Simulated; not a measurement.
# NiPt: which magnetic order is lowest

Does NiPt prefer parallel or opposed moments?

Calculated with an electronic-structure code; PBEsol; plane-wave spin-polarised DFT, collinear, PAW, self-consistent single point; PAW set soft_1.

**1. Starting point**

It takes space group P4/mmm (No. 123, tetragonal). Conventional cell: a = 2.710 Å, b = 2.710 Å, c = 3.578 Å, α = 90.00°, β = 90.00°, γ = 90.00°. Nearest to Ni lie 8 Pt at 2.62 Å and 4 Ni at 2.71 Å. Pt has 8 Ni at 2.62 Å and 4 Pt at 2.71 Å nearest. Farther neighbours are not listed.

**2. Run 1 (ferro +)**

The first start has every moment pointing the same way.

Input file input.yaml:

```yaml
crystal:
  lattice:
    - [2.7099397941, 0.0, 0.0]
    - [0.0, 2.7099397941, 0.0]
    - [0.0, 0.0, 3.57832]
  atoms:
    - { symbol: Ni, position: [0.5, 0.5, 0.5], spin: 1.0 }
    - { symbol: Pt, position: [0.0, 0.0, 0.0] }
magnetization:
  spin_polarized: true
kpoints:
  mp_grid: { grid: [14, 14, 12] }
hamiltonian:
  xc: pbesol
  pseudopotentials: { kind: paw, paw: { folder: soft_1 }, xc_functional: pbe }
scf:
  occupations: { method: fermi_dirac, width: 0.1 }
  lower_state_search: "off"
checkpoint:
  write: ground.run
  compress: false
  write_wavefunctions: false
  write_every: 100000
output:
  write_density: true
  write_potential: true
  elf: true
  volumetric_format: npy
```

On the command line:

```
dft run input.yaml --threads 4 --pin off --max-ram 8192MiB --backend cpu --events-out ev --progress --plain --runs-dir out
```

Numbers of over 12 decimals in the logs are rounded to 6 here.

The log of the run:

```text
Engine: dft, aarch64-unknown-linux-gnu
Pseudopotentials: kind: paw
Pseudopotential: Ni, paw, valence charge 18, recommended cutoff 420 eV (normal), soft_1/Ni.paw
Pseudopotential: Pt, paw, valence charge 18, recommended cutoff 420 eV (normal), soft_1/Pt.paw
Functional definition: PBEsol
  exchange = pbesol_x
  correlation = pbesol_c
Crystal: 2 atoms, lattice volume = 26.278 Å³
Basis set: ecut = 420 eV, 519 PW (Γ)
Bands: 23, of which v1, the nominal top of the filled ones, is band 18 counted from 1 (17 counted from 0)
Symmetry: 16 space group operations
Space group: P4/mmm (ITA 123), of the structure as read, at distance tolerance 3.0e-5 Å
Magnetic group: BNS 123.339 (UNI 999), of the structure as read, at distance tolerance 3.0e-5 Å
k-points: 252 of 2352
Non-local potential: Ni, projectors of the file, l = 0: 3, l = 1: 2, l = 2: 3, l = 3: 1
Non-local potential: Pt, projectors of the file, l = 0: 3, l = 1: 2, l = 2: 2, l = 3: 1
PAW form: soft (Blöchl's): semilocal exchange-correlation on the pseudo side does not see the compensation charge
PAW frozen core: Ni, regenerated for the run's functional, and the local potential with it (the file was generated under x = pbe(κ = 0.804, μ = 0.219515), c = pbe(β = 0.066725))
PAW frozen core: Pt, regenerated for the run's functional, and the local potential with it (the file was generated under x = pbe(κ = 0.804, μ = 0.219515), c = pbe(β = 0.066725))
PAW one-centre angular grid: Ni, 590 points (default); XC on 64 Gauss nodes
PAW one-centre angular grid: Pt, 590 points (default); XC on 64 Gauss nodes
Initial density: superposition of atomic densities (chi_scale 0.1, normalization cell)
Starting moments: Σ|m| = 1 μB on 1 of 2 sites
Initial wavefunctions: pseudopotential atomic-orbital guess
Functional: x = pbesol(κ = 0.804, μ = 0.123457), c = pbesol(β = 0.046)
SCF iter   1: F=—  HF=-18193.432095 eV  |F-HF|=—  |Δ(HF+E_count)|=         —  Δρ=2.04e-1 (↑8.59e-2 ↓2.04e-1)  dr2=2.47e1  dr2_m=1.27e0  M=0.294 μB ∫|m|=0.316 μB  β_m=0.30  ethr=3.10e-3  ⟨swp⟩=5.0  Hψ=43446  notcnv=0
preconditioner: auto → none  [metal: Δε(μ)=0.002 eV  Ē_g=10.614 eV  σ=0.100 eV  W_gap=0.00  n_scr=6 (ndim 8)  ℏωp=32.4 eV  f_vac=0.000  D(μ)=2.99/eV (n_scr^D=36)  sad-step TF]
SCF iter   2: F=—  HF=-18191.232966 eV  |F-HF|=—  |Δ(HF+E_count)|=    2.20e0  Δρ=8.03e-2 (↑7.61e-2 ↓8.03e-2)  dr2=3.04e0  dr2_m=1.39e-2  M=0.843 μB ∫|m|=0.865 μB  β_m=0.30  ethr=3.10e-3  ⟨swp⟩=3.0  Hψ=29136  notcnv=0  defer=49
SCF iter   3: F=—  HF=-18190.585817 eV  |F-HF|=—  |Δ(HF+E_count)|=   6.47e-1  Δρ=3.25e-2 (↑1.15e-2 ↓3.25e-2)  dr2=3.45e-1  dr2_m=6.89e-2  M=0.692 μB ∫|m|=0.725 μB  β_m=0.30  ethr=3.10e-3  ⟨swp⟩=2.4  Hψ=27439  notcnv=0  defer=48
SCF iter   4: F=—  HF=-18190.558503 eV  |F-HF|=—  |Δ(HF+E_count)|=   2.73e-2  Δρ=1.34e-2 (↑1.34e-2 ↓1.14e-2)  dr2=5.62e-2  dr2_m=6.20e-3  M=0.795 μB ∫|m|=0.832 μB  β_m=1.00  ethr=9.60e-4  ⟨swp⟩=2.0  Hψ=15013  notcnv=0  defer=51
SCF iter   5: F=—  HF=-18190.571814 eV  |F-HF|=—  |Δ(HF+E_count)|=   1.33e-2  Δρ=3.75e-3 (↑1.99e-3 ↓3.75e-3)  dr2=2.53e-3  dr2_m=8.67e-4  M=0.803 μB ∫|m|=0.858 μB  β_m=0.30  ethr=1.56e-4  ⟨swp⟩=2.8  Hψ=24684  notcnv=0  defer=61
SCF iter   6: F=—  HF=-18190.575097 eV  |F-HF|=—  |Δ(HF+E_count)|=   3.28e-3  Δρ=6.41e-3 (↑3.04e-3 ↓6.41e-3)  dr2=1.77e-2  dr2_m=1.55e-3  M=0.832 μB ∫|m|=0.889 μB  β_m=1.00  ethr=7.02e-6  ⟨swp⟩=2.1  Hψ=16303  notcnv=0  defer=61
SCF iter   7: F=—  HF=-18190.574156 eV  |F-HF|=—  |Δ(HF+E_count)|=   9.41e-4  Δρ=1.80e-3 (↑7.32e-4 ↓1.80e-3)  dr2=2.74e-4  dr2_m=3.70e-4  M=0.831 μB ∫|m|=0.892 μB  β_m=0.30  ethr=7.02e-6  ⟨swp⟩=2.2  Hψ=15701  notcnv=0  defer=61
SCF iter   8: F=—  HF=-18190.574769 eV  |F-HF|=—  |Δ(HF+E_count)|=   6.13e-4  Δρ=1.01e-3 (↑5.76e-4 ↓1.01e-3)  dr2=5.26e-5  dr2_m=1.44e-4  M=0.836 μB ∫|m|=0.898 μB  β_m=0.30  ethr=7.62e-7  ⟨swp⟩=1.2  Hψ=11809  notcnv=0  defer=61
SCF iter   9: F=—  HF=-18190.575136 eV  |F-HF|=—  |Δ(HF+E_count)|=   3.67e-4  Δρ=7.44e-4 (↑5.17e-4 ↓7.44e-4)  dr2=4.78e-5  dr2_m=8.46e-5  M=0.839 μB ∫|m|=0.902 μB  β_m=0.30  ethr=1.46e-7  ⟨swp⟩=2.0  Hψ=18085  notcnv=0  defer=61
Mixer restart at iter 9: flushing history
spin-set hold released at iteration 9 (site moments contracting): the magnetisation degrees of freedom join the quasi-Newton model from the next iteration; the mixer history was flushed
SCF iter  10: F=—  HF=-18190.575341 eV  |F-HF|=—  |Δ(HF+E_count)|=   2.05e-4  Δρ=9.09e-4 (↑6.40e-4 ↓9.09e-4)  dr2=2.14e-4  dr2_m=9.75e-5  M=0.845 μB ∫|m|=0.909 μB  β_m=0.46  ethr=1.33e-7  ⟨swp⟩=2.1  Hψ=17014  notcnv=0  defer=61
SCF iter  11: F=—  HF=-18190.575837 eV  |F-HF|=—  |Δ(HF+E_count)|=   4.97e-4  Δρ=3.10e-3 (↑1.48e-3 ↓3.10e-3)  dr2=4.79e-3  dr2_m=1.86e-4  M=0.839 μB ∫|m|=0.904 μB  β_m=0.04  ethr=1.33e-7  ⟨swp⟩=2.1  Hψ=21066  notcnv=0  defer=61  recentre
SCF iter  12: F=—  HF=-18190.575384 eV  |F-HF|=—  |Δ(HF+E_count)|=   4.53e-4  Δρ=5.48e-4 (↑5.37e-4 ↓5.48e-4)  dr2=1.44e-6  dr2_m=7.03e-5  M=0.845 μB ∫|m|=0.909 μB  β_m=0.05  ethr=1.33e-7  ⟨swp⟩=2.0  Hψ=21586  notcnv=0  defer=61
SCF iter  13: F=—  HF=-18190.575520 eV  |F-HF|=—  |Δ(HF+E_count)|=   1.35e-4  Δρ=5.41e-4 (↑5.41e-4 ↓5.12e-4)  dr2=7.36e-7  dr2_m=6.63e-5  M=0.852 μB ∫|m|=0.917 μB  β_m=0.09  ethr=3.99e-9  ⟨swp⟩=2.0  Hψ=21151  notcnv=0  defer=60
SCF iter  14: F=—  HF=-18190.575629 eV  |F-HF|=—  |Δ(HF+E_count)|=   1.09e-4  Δρ=3.11e-4 (↑3.11e-4 ↓3.10e-4)  dr2=2.15e-6  dr2_m=2.19e-5  M=0.868 μB ∫|m|=0.935 μB  β_m=0.49  ethr=2.04e-9  ⟨swp⟩=3.0  Hψ=24059  notcnv=0  defer=60
SCF iter  15: F=—  HF=-18190.575672 eV  |F-HF|=—  |Δ(HF+E_count)|=   4.32e-5  Δρ=5.09e-4 (↑9.71e-5 ↓5.09e-4)  dr2=5.03e-5  dr2_m=1.94e-5  M=0.888 μB ∫|m|=0.957 μB  β_m=0.74  ethr=2.04e-9  ⟨swp⟩=3.0  Hψ=24098  notcnv=0  defer=60
SCF iter  16: F=—  HF=-18190.575681 eV  |F-HF|=—  |Δ(HF+E_count)|=   8.96e-6  Δρ=1.41e-4 (↑1.07e-4 ↓1.41e-4)  dr2=8.94e-6  dr2_m=8.44e-7  M=0.887 μB ∫|m|=0.957 μB  β_m=0.62  ethr=2.04e-9  ⟨swp⟩=2.2  Hψ=21458  notcnv=0  defer=59
SCF iter  17: F=—  HF=-18190.575679 eV  |F-HF|=—  |Δ(HF+E_count)|=   2.18e-6  Δρ=5.37e-5 (↑5.37e-5 ↓2.83e-5)  dr2=5.42e-7  dr2_m=2.06e-7  M=0.887 μB ∫|m|=0.956 μB  β_m=0.56  ethr=2.04e-9  ⟨swp⟩=2.1  Hψ=21160  notcnv=0  defer=59
SCF iter  18: F=—  HF=-18190.575679 eV  |F-HF|=—  |Δ(HF+E_count)|=   1.92e-8  Δρ=1.82e-5 (↑1.41e-5 ↓1.82e-5)  dr2=1.79e-7  dr2_m=8.88e-9  M=0.887 μB ∫|m|=0.957 μB  β_m=0.78  ethr=1.50e-9  ⟨swp⟩=2.1  Hψ=16491  notcnv=0  defer=59
SCF iter  19: F=-18190.575679 eV  HF=-18190.575679 eV  |F-HF|=5.38e-10  |Δ(HF+E_count)|=  6.62e-10  Δρ=3.50e-6 (↑2.10e-6 ↓3.50e-6)  dr2=1.81e-9  dr2_m=1.01e-9  M=0.888 μB ∫|m|=0.957 μB  ethr=2.78e-10  ⟨swp⟩=2.7  Hψ=23748  notcnv=0
SCF 1 converged in 19 iterations: F = -18190.575679 eV  dr2 = 1.81e-9
  greatest PAW one-centre occupation: 1.001 electrons in one spin orbital (limit 2), on the Ni atom at site 0 (counted from 0), in its partial waves of l = 1
SCF converged after 19 iterations
Magnetization: 0.8877 μB (18.4439 up, 17.5561 down)
Absolute magnetization: 0.9576 μB (∫|ρ↑−ρ↓|, with the PAW one-centre terms)
Spin contamination: 0.0096 ħ² per cell (⟨S²⟩ above its minimum at these occupations)
Per-site moments (μB) at R_I (Å): [(0.638591, 1.081425), (0.277386, 1.081425)]
Free energy (F): -18190.575679 eV
Harris-Foulkes:  -18190.575679 eV  (|F-HF|=5.38e-10)
Internal energy: -18190.470268 eV  (E = F + TS)
E sigma→0 (E₀):  -18190.522973 eV
Entropy (-TS):   -0.105412 eV (-52.706 meV/atom)
Fermi energy:    20.602431 eV
--- Per-component energies (eV) ---
  E_band       = -415.837103
  E_kinetic    = 935.006628
  E_local      = -4284.569622  (includes V_loc(G=0)·N_el)
  E_nonlocal   = 93.008991
  E_hartree    = 2087.109056
  E_xc         = -342.879571
  E_vxc        = -415.871738  (∫ρ·V_xc dr)
  E_paw        = -10968.309253  (= ΣΔE_a)
  E_vpaw       = -917.629113  (= ΣTr[D̂ρ^β])
  E_aug_tail   = 0.001990  (compensation charges beyond the density's cutoff)
  E_ewald      = -5710.322807
  E_core_change = 0.484320  (= ΣΔE_core)
  E_smearing   = -0.105412  (= −TS)
  E_closure    = -0.000000  (closes the sum)
  Σ components = -18190.575679   (vs F -18190.575679, Δ=0.00e0)
--- Band table (eV; the first three rows and the last of 504) ---
  k-point 0 ↑: bands = [... 14 lower, 18.9580, 19.5393, 20.4180, 20.5546, 20.5546, 23.5476, 31.3858, 32.2133, ... 1 higher]
  k-point 1 ↑: bands = [... 14 lower, 18.9784, 19.5031, 20.3944, 20.4670, 20.4670, 23.0763, 31.9701, 32.4109, ... 1 higher]
  k-point 2 ↑: bands = [... 14 lower, 19.0378, 19.3990, 20.2248, 20.2248, 20.3261, 21.9775, 32.9817, 32.9817, ... 1 higher]
  k-point 251 ↓: bands = [... 14 lower, 19.4013, 19.7235, 20.5564, 21.5821, 27.8919, 27.9297, 27.9297, 29.3231, ... 1 higher]
```

Elapsed: 7.2 s, on 4 threads of Arm Neoverse V2, shared host; peak memory 0.48 GiB; 27 s of CPU time.

Site moment by atom:

```tsv
atom	site moment (μB)
Ni1	0.639
Pt2	0.277
```

The run ends ferromagnetic, with moments up to 0.639 μB.

Spin density in the ac plane at fractional y = 0.000, with atoms of Pt within 0.2 Å of it.

Ten even steps from '_' (-0.01 e/Å³) to '@' (0.12 e/Å³):
```
%%%%@@##==..______..==##@@%%
##%%@@##--..______..--##@@%%
****##==::..______..::==##**
------::..__________..::----
......__________________....
____________________________
____________________________
____________________________
____________________________
____________________________
____________________________
____________________________
......__________________....
------::..__________..::----
****##==::..______..::==##**
##%%@@##--..______..--##@@%%
%%%%@@##==..______..==##@@%%
%%%%####==..______..==####%%
```
Columns run along a (2.7 Å), rows up along c (3.6 Å). Atoms in or near the plane, at fractional coordinates: Pt at (0.00, 0.00).

Valence density in the ac plane at fractional y = 0.000, with atoms of Pt within 0.2 Å of it. It is the smooth field of the valence electrons, not physical close to the nuclei.

Ten even steps from '_' (0 e/Å³) to '@' (12 e/Å³):
```
@@%%**==..__________..==**%%
##**++::..__________..::++**
====::..______________..::==
......__________________....
____________________________
____________________________
____________________________
____________________________
____________________________
____________________________
____________________________
____________________________
____________________________
......__________________....
====::..______________..::==
##**++::..__________..::++**
@@%%**==..__________..==**%%
@@@@##==..__________..==##@@
```
Columns run along a (2.7 Å), rows up along c (3.6 Å). Atoms in or near the plane, at fractional coordinates: Pt at (0.00, 0.00).

ELF in the ac plane at fractional y = 0.000, with atoms of Pt within 0.2 Å of it. It is the smooth field of the valence electrons, not physical close to the nuclei.

Ten even steps from '_' (0.18) to '@' (0.62):
```
@@@@%%##++::::--::::++##%%@@
%%%%%%##==::::::::::==##%%%%
%%%%##++--..::::::..--++##%%
##**++--::::::::::::::--++**
==----::::::::::::::::::----
::::::::::::......::::::::::
............................
________......__......______
____________________________
________......__......______
............................
::::::::::::......::::::::::
==----::::::::::::::::::----
##**++--::::::::::::::--++**
%%%%##++--..::::::..--++##%%
%%%%%%##==::::::::::==##%%%%
@@@@%%##++::::--::::++##%%@@
@@@@%%%%**--::--::--**%%%%@@
```
Columns run along a (2.7 Å), rows up along c (3.6 Å). Atoms in or near the plane, at fractional coordinates: Pt at (0.00, 0.00).

**3. Start 2: antiferro q=(1/2,1/2,1/2) +−**

Wavevectors q are in fractions of the reciprocal vectors of the first cell as typed.

Opposed moments come next.

This order needs a doubled cell of 4 atoms.

input.yaml, the sections that differ from step 2:

```yaml
crystal:
  lattice:
    - [5.4198795882, 0.0, 0.0]
    - [2.7099397941, 2.7099397941, 0.0]
    - [2.7099397941, 0.0, 3.57832]
  atoms:
    - { symbol: Ni, position: [0.75, 0.5, 0.5], spin: 1.0 }
    - { symbol: Ni, position: [0.25, 0.5, 0.5], spin: -1.0 }
    - { symbol: Pt, position: [0.0, 0.0, 0.0] }
    - { symbol: Pt, position: [0.5, 0.0, 0.0] }
kpoints:
  mp_grid: { grid: [14, 14, 14] }
# magnetization, hamiltonian, scf, checkpoint: as in step 2
# output: removed
```

The log of the run:

```text
[...]
Crystal: 4 atoms, lattice volume = 52.557 Å³
Basis set: ecut = 420 eV, 1039 PW (Γ)
Bands: 45, of which v1, the nominal top of the filled ones, is band 36 counted from 1 (35 counted from 0)
Symmetry: 16 space group operations
[...]
k-points: 244 of 2744
[...]
Starting moments: Σ|m| = 2 μB on 2 of 4 sites
Starting magnetic order: antiferromagnet; a translation exchanges its spin sublattices: spin-degenerate at every k-point
[...]
SCF iter   1: F=—  HF=-36386.864282 eV  |F-HF|=—  |Δ(HF+E_count)|=         —  Δρ=1.58e-1 (↑1.58e-1 ↓1.58e-1)  dr2=4.96e1  dr2_m=2.63e0  M=0.000 μB ∫|m|=0.354 μB  β_m=0.30  ethr=3.10e-3  ⟨swp⟩=5.2  Hψ=35511  notcnv=0  defer=109
[...]
spin=Collinear: Kerker preconditioning applied to the charge; magnetization (m = ρ↑ − ρ↓) channel mixes plain (no charge-response kernel on spin).
SCF iter   2: F=—  HF=-36382.435120 eV  |F-HF|=—  |Δ(HF+E_count)|=    4.43e0  Δρ=7.70e-2 (↑7.70e-2 ↓7.70e-2)  dr2=5.75e0  dr2_m=7.56e-2  M=0.000 μB ∫|m|=1.176 μB  β_m=0.30  ethr=3.10e-3  ⟨swp⟩=3.0  Hψ=24800  notcnv=0  defer=437
[...]
SCF iter  22: F=-36381.129417 eV  HF=-36381.129417 eV  |F-HF|=1.31e-10  |Δ(HF+E_count)|=  5.97e-10  Δρ=2.93e-7 (↑2.93e-7 ↓2.93e-7)  dr2=1.61e-10  dr2_m=2.04e-13  M=0.000 μB ∫|m|=0.000 μB  ethr=7.58e-12  ⟨swp⟩=1.0  Hψ=25369  notcnv=0
WARN: the starting moments were not kept: the SCF closed with an absolute magnetisation of 4.1e-6 μB, where they sum to 2 μB in size (2 sites). That is at most 0.1 of that sum. Measured as dr2_m measures the in/out step, that magnetisation stands 2.0e-11 eV from none, at or under the dr2_threshold of 1.0e-7 eV: it is no larger than a step whose dr2_m would equal this threshold. The system may hold no moment; this SCF [...]
SCF 1 converged in 22 iterations: F = -36381.129417 eV  dr2 = 1.61e-10
[...]
SCF converged after 22 iterations
Magnetization: 0.0000 μB (36.0000 up, 36.0000 down)
Absolute magnetization: 0.0000 μB (∫|ρ↑−ρ↓|, with the PAW one-centre terms)
[...]
Per-site moments (μB) at R_I (Å): [(-1.9490289384545336e-6, 1.081425), (1.9490289384545336e-6, 1.081425), (-1.0916939296393425e-17, 1.081425), (1.0916939296393416e-17, 1.081425)]
Free energy (F): -36381.129417 eV
[...]
Internal energy: -36380.875701 eV  (E = F + TS)
E sigma→0 (E₀):  -36381.002559 eV
Entropy (-TS):   -0.253716 eV (-63.429 meV/atom)
Fermi energy:    20.572708 eV
[...]
```

Elapsed: 16 s, on 4 threads; peak memory 0.84 GiB; 61 s of CPU time.

The site moment vanishes on all atoms.

The run ends non-magnetic by the rule used here (no moment over 0.15 μB; the largest is 0.000), 5.49 meV an atom above the first run in free energy.

(Continued in part 2 of 2.)

[Logs and program files are shortened in this print: banners, set-up blocks, solver, clock and traceback lines can be left out without a mark of their own.]

[Logs are printed without paths, hosts, clocks, repeated set-up lines and the standing remarks that a program may print on its own settings, such as how far it seeks lower states.]

[Hosts, paths, dates, database ids (printed as entryN), source tags and the programs' standing remarks are cut or masked in the printed files.]

[Where a cell is said to come from a database of computed structures, the database is the Materials Project.]
